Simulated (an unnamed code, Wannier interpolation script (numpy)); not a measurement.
# Cs: Hall response under strain, part 2 of 2

Aim: follow the Hall conductivities of Cs as the cell is strained.

unnamed code; PBEsol, plane waves, spinors with spin–orbit coupling; Wannier interpolation.

So far. Step 5 (The state with spin–orbit coupling, the unnamed code): The run, held to time reversal, converged; its Fermi energy lies at 2.07 eV on this program's zero. Step 6 (Wannier functions): The run wrote the overlaps, projections and energies for the next step.

**8. Self-consistent run, the unnamed code**

Level of this step: PBEsol plane-wave DFT on spinors with spin-orbit coupling, PAW potentials (unnamed code).

The cell is changed (volume strain -0.060, counted from the unstrained cell), and the chain is run anew.

The cell differs from the one that the last finished run ended in (a 5.357 → 5.147 Å, b 5.357 → 5.147 Å, c 5.357 → 5.147 Å).

Input file input.yaml:

```yaml
crystal:
  lattice:
    - [-2.97157446, 2.97157446, 2.97157446]
    - [2.97157446, -2.97157446, 2.97157446]
    - [2.97157446, 2.97157446, -2.97157446]
  atoms:
    - { symbol: Cs, position: [0.0, 0.0, 0.0] }
kpoints:
  mp_grid: { grid: [5, 5, 5] }
  band_path:
    path:
      - [0.0, 0.0, 0.0]
      - [0.5, -0.5, 0.5]
      - [0.0, 0.0, 0.5]
      - [0.0, 0.0, 0.0]
      - [0.25, 0.25, 0.25]
      - [0.5, -0.5, 0.5]
    npoints: 15
scf:
  occupations: { method: fermi_dirac, width: 0.05 }
  n_extra_bands: 9
  max_iter: 120
hamiltonian:
  xc: pbesol
magnetization:
  noncollinear: true
  spin_orbit: true
output:
  write_bands: true
  eigenvalues: true
checkpoint:
  write: ck
```

Run with:

```sh
> dft run input.yaml --threads 2 --pin off --max-ram 5120MiB --backend cpu --events-out ev --progress --plain --runs-dir out
```

Numbers of over 12 decimals in the logs are rounded to 6 here.

The log of the run:

```text
[...]
Crystal: 1 atoms, lattice volume = 104.959 Å³
Basis set: ecut = 420 eV, 2093 PW (Γ)
Bands: 18, of which v1, the nominal top of the filled ones, is band 9 counted from 1 (8 counted from 0)
Symmetry: 48 space group operations + 48 with time reversal
[...]
k-points: 10 of 125
Projection manifold: j_resolved (fully-relativistic pseudo-atomic orbitals)
[...]
k-point 0: bands = [... 5 lower, -7.4393, -7.4393, -7.4393, 0.7686, 0.7686, 5.0840, 5.0840, 5.0840, ... 5 higher]
  k-point 1: bands = [... 5 lower, -7.4958, -7.4505, -7.4505, 1.2344, 1.2344, 4.5527, 4.5527, 4.6903, ... 5 higher]
  k-point 2: bands = [... 5 lower, -7.5815, -7.4680, -7.4680, 2.2670, 2.2670, 3.6871, 3.6871, 4.2445, ... 5 higher]
  k-point 9: bands = [... 5 lower, -7.5839, -7.5745, -7.5745, 3.0886, 3.0886, 3.2764, 3.2764, 5.2238, ... 5 higher]
[key lines of the parts left out:]
SCF converged after 6 iterations
Magnetization: |M| = 0.0000 μB,  M = (+0.0000, +0.0000, +0.0000) μB
Free energy (F): -5589.976657 eV
Fermi energy:    2.604101 eV
```

Run time: 7.9 s. Hardware: 2 threads of Arm Neoverse V2, shared host; peak memory 0.43 GiB.

This step gave:

```yaml
fermi_energy: 2.604 eV
```

The run, held to time reversal, converged; its Fermi energy lies at 2.60 eV on this program's zero.

**9. The Wannier set**

The Wannier step is made anew for this run.

Trial orbitals: Cs 6s and Cs 6p (8 spinor functions). The windows are counted from the Fermi energy of the run before: outer to 23.0 eV above it, frozen to 1.8 eV.

input.yaml, the sections that differ from step 8:

```yaml
kpoints:
  mp_grid: { grid: [5, 5, 5] }
checkpoint:
  read: ck
output:
  wannier:
    kmesh: [3, 3, 3]
    projections: [{ species: Cs, l: s, shell: 6 }, { species: Cs, l: p, shell: 6 }]
    seedname: w
    disentanglement: { window: [0.62, 25.6], frozen_window: [0.62, 4.38] }
# crystal, scf, hamiltonian, magnetization: as in step 8
```

The log of the run:

```text
[...]
Crystal: 1 atoms, lattice volume = 104.959 Å³
Basis set: ecut = 420 eV, 2093 PW (Γ)
Bands: 18, of which v1, the nominal top of the filled ones, is band 9 counted from 1 (8 counted from 0)
Symmetry: 48 space group operations + 48 with time reversal
[...]
k-points: 10 of 125
Projection manifold: j_resolved (fully-relativistic pseudo-atomic orbitals)
[...]
k-point 0: bands = [... 5 lower, -7.4393, -7.4393, -7.4393, 0.7686, 0.7686, 5.0841, 5.0841, 5.0841, ... 5 higher]
  k-point 1: bands = [... 5 lower, -7.4958, -7.4505, -7.4505, 1.2344, 1.2344, 4.5527, 4.5527, 4.6903, ... 5 higher]
  k-point 2: bands = [... 5 lower, -7.5815, -7.4679, -7.4679, 2.2670, 2.2670, 3.6871, 3.6871, 4.2445, ... 5 higher]
  k-point 9: bands = [... 5 lower, -7.5839, -7.5745, -7.5745, 3.0886, 3.0886, 3.2764, 3.2764, 5.2238, ... 5 higher]
[key lines of the parts left out:]
SCF converged after 2 iterations
Magnetization: |M| = 0.0000 μB,  M = (+0.0000, +0.0000, +0.0000) μB
Free energy (F): -5589.976657 eV
Fermi energy:    2.604101 eV
```

Wall time 32 s (2 threads); peak memory 0.59 GiB.

The run wrote the overlaps, projections and energies for the next step.

**10. Sums over the zone**

The script again builds its own model from the overlaps and sums it.

Input file berry.in:

```
seed = w
model = projections
fermi_energy = 2.60410
temperature = 300
threads = 2
electrons = 1
meshes = 24 24 24  51 51 51  75 75 75
reduce_mesh = true
outer_window = 0.62 25.57
frozen_window = 0.62 5.02
subspace_iterations = 15
spread_steps = 150
start = atomic
broadening = 0.1
bands_file = bands.tsv
path = 0 0 0  0.5 -0.5 0.5  0 0 0.5  0 0 0  0.25 0.25 0.25  0.5 -0.5 0.5
check_window = 1.5
```

Run with:

```sh
> python berry.py berry.in
```

The log of the run:

```text
Wannier interpolation of Berry-phase quantities

 bands 100, functions 8, k-points 27 (3 3 3), neighbours 12
 states in the outer window: 76 to 86; frozen: 2 to 6
 subspace: Omega_I = 33.6916 A^2 after 15 iterations; least singular value of the projections 1.02e-08; spread descent 150 steps; share on the trial orbitals 0.6644
 total spread 50.5122 A^2
   n      centre (A)                     spread (A^2)
   1    1.6505   -2.5264   -0.1295     6.6409
   2   -1.6593    2.5157    0.1407     6.6461
   3    0.4555   -1.2626    3.0147     6.0110
   4   -0.4791    1.2037   -3.0067     6.0565
   5   -2.9938   -0.7781    1.1500     6.3787
   6    2.9832    0.7879   -1.1552     6.3982
[...]
sums are averaged over 96 operations of the point group (48 with time reversal)
 Fermi level of the model for 1 electrons at 300 K: 2.3817 eV (-222 meV from the typed one)

 bands on the path within 1.5 eV of the Fermi level: miss against the run's own, r.m.s. 226.6 meV, largest 792 meV (504 levels)
 model ready after 2 s

 anomalous Hall conductivity at the Fermi level (S/cm)
   mesh            T = 0: yz          zx          xy    |  T: yz          zx          xy       seconds   points summed
   24   24   24          0.0         0.0         0.0  |         0.0         0.0         0.0       1.1     13824
   51   51   51          0.0         0.0         0.0  |         0.0         0.0         0.0       0.5      4455
   75   75   75          0.0         0.0         0.0  |         0.0         0.0         0.0       1.1     12285
 mesh 24 24 24: spin Hall z:xy x:yz y:zx      41.2      41.2      41.2; orbital      37.9      37.9      37.9; Nernst   0.000   0.000   0.000
 mesh 51 51 51: spin Hall z:xy x:yz y:zx      55.6      55.6      55.6; orbital      32.4      32.4      32.4; Nernst   0.000   0.000   0.000
 mesh 75 75 75: spin Hall z:xy x:yz y:zx      53.6      53.6      53.6; orbital      33.6      33.6      33.6; Nernst   0.000   0.000   0.000
 largest part removed by the averaging on the shifted mesh 24 24 24 (noise of model and mesh): ahc 7, shc 79, ohc 67

 at the Fermi level, T = 300 K: states below 1.001, density of states 1.588 /eV a cell
[...]
plasma energies xx yy zz (eV):    3.287    3.287    3.287
[...]
spin Hall conductivity ((hbar/e) S/cm); rows current, columns field
   x         0.0        0.0        0.0
             0.0        0.0       53.6
             0.0      -53.6        0.0
   y         0.0        0.0      -53.6
             0.0        0.0        0.0
            53.6        0.0        0.0
   z         0.0       53.6        0.0
           -53.6        0.0        0.0
             0.0        0.0        0.0
 orbital (atom-centred) Hall conductivity ((hbar/e) S/cm); rows current, columns field
   x         0.0        0.0        0.0
             0.0        0.0       33.6
             0.0      -33.6        0.0
   y         0.0        0.0      -33.6
             0.0        0.0        0.0
            33.6        0.0        0.0
   z         0.0       33.6        0.0
           -33.6        0.0        0.0
             0.0        0.0        0.0
[...]
done after 5 s
```

The job ended after 5.5 s (2 threads; peak memory 0.29 GiB; 7.9 s of CPU time).

The model misses the run's bands near the Fermi energy by more than 50 meV r.m.s. or 400 meV, so its sums are not taken as properties.

Read from the output:

| Item | Value |
| --- | --- |
| least singular value of the projections | 1.02e-8 |
| miss along the path near the Fermi energy, r.m.s. | 0.2266 eV |
| miss along the path near the Fermi energy, largest | 0.7917 eV |

**11. Results**

```json
{
 "comparison": "none obtained"
}
```

Fewer than two runs gave values that stand (unstrained: the model missed its limits, volume strain +0.060: the model missed its limits and volume strain -0.060: the model missed its limits), so the series gives no comparison.

[Logs and program files are shortened in this print: banners, set-up blocks, solver, clock and traceback lines can be left out without a mark of their own.]

[Logs are printed without paths, hosts, clocks, repeated set-up lines and the standing remarks that a program may print on its own settings, such as how far it seeks lower states.]

[Hosts, paths, dates, database ids (printed as entryN), source tags and the programs' standing remarks are cut or masked in the printed files.]

[Where a cell is said to come from a database of computed structures, the database is the Materials Project.]

[Lattice constants of own cells that a recipe calls measured were typed without a cited source.]
